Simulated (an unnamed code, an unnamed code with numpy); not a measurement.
## ZnSe (Stilleite): gap against imposed strain, fitted and tested on a withheld row

System: ZnSe (Stilleite), 1 Zn and 1 Se in the cell. From the study “ZnSe (Stilleite) under biaxial strain, [001] free”.

Method: DFT r2SCAN, spin-orbit coupling, plane waves, PAW; PAW set soft_1 (unnamed code). Settings shared by all rows: cutoff 500 eV, 6×6×6 k-mesh. Under compression the gap changes by +5 meV for each per cent of compression (line through 5 points, worst residual 1 meV). Under tension the gap changes by -67 meV for each per cent of tension (line through 5 points, worst residual 1 meV). Semilocal functionals usually give gaps that are too small, and light masses that are too light along with them.

In-plane strain imposed, axis [001] free.

Results; the value marked ? is withheld:

| imposed strain | gap (eV) |
| --- | --- |
| -0.02 | 1.7480 |
| -0.015 | 1.7471 |
| -0.01 | 1.7455 |
| -0.005 | 1.7427 |
| 0 | 1.7388 |
| 0.005 | 1.7062 |
| 0.01 | 1.6735 |
| 0.015 | ? |
| 0.02 | 1.6051 |

Q: Fit the rows given and predict the gap at imposed strain = 0.015.

**Law.** Strain of this kind splits degenerate edges, and another branch bounds the gap on each side of zero, so two straight lines meet in a kink at x = 0, where x is the imposed strain. In symbols, E_g = c0 + c1 min(x, 0) + c2 max(x, 0), with gap in eV.

**Fit.** Least squares on 8 rows gives c0 = 1.74001, c1 = -0.445714 and c2 = -6.72857.

| imposed strain | computed | fit | computed − fit |
| --- | --- | --- | --- |
| -0.02 | 1.7480 | 1.74892 | -0.00092 |
| -0.015 | 1.7471 | 1.74670 | 0.00040 |
| -0.01 | 1.7455 | 1.74447 | 0.00103 |
| -0.005 | 1.7427 | 1.74224 | 0.00046 |
| 0 | 1.7388 | 1.74001 | -0.00121 |
| 0.005 | 1.7062 | 1.70637 | -0.00017 |
| 0.01 | 1.6735 | 1.67272 | 0.00078 |
| 0.02 | 1.6051 | 1.60544 | -0.00034 |

The gap moves by 4.46 meV for each per cent of compression and by -67.3 meV for each per cent of tension.

**Prediction.** At imposed strain = 0.015 the law predicts 1.63908 eV. The computed value is 1.6395 eV, 0.00042 above the prediction (under 0.1 % of it). The row lies between fitted rows, so this is an interpolation. The miss is smaller than the rms residual of the fit, 0.00075.

Wall times in the study that this comes from, which may hold more runs than are used here (unnamed code, r2SCAN, spin-orbit, ZnSe, 2 atoms, k-mesh 6×6×6, cutoff 500 eV), all on 4 threads of AMD EPYC (Zen 3), shared host:

| run | dense mesh | runs | wall time |
| --- | --- | --- | --- |
| SCF | – | 17 | 14 to 33 s each |
| cell relaxation | – | 2 | 26 to 40 s each |
| SCF, dense-mesh levels and bands, from a saved state | 12×12×12 | 9 | 58 to 95 s each |
| SCF and states at listed k-points, from a saved state | – | 9 | 37 to 60 s each |

Each time is that of one step. Some steps read the files of earlier runs, which need not all be listed here.

[Hosts, paths, dates, database ids (printed as entryN), source tags and the programs' standing remarks are cut or masked in the printed files.]
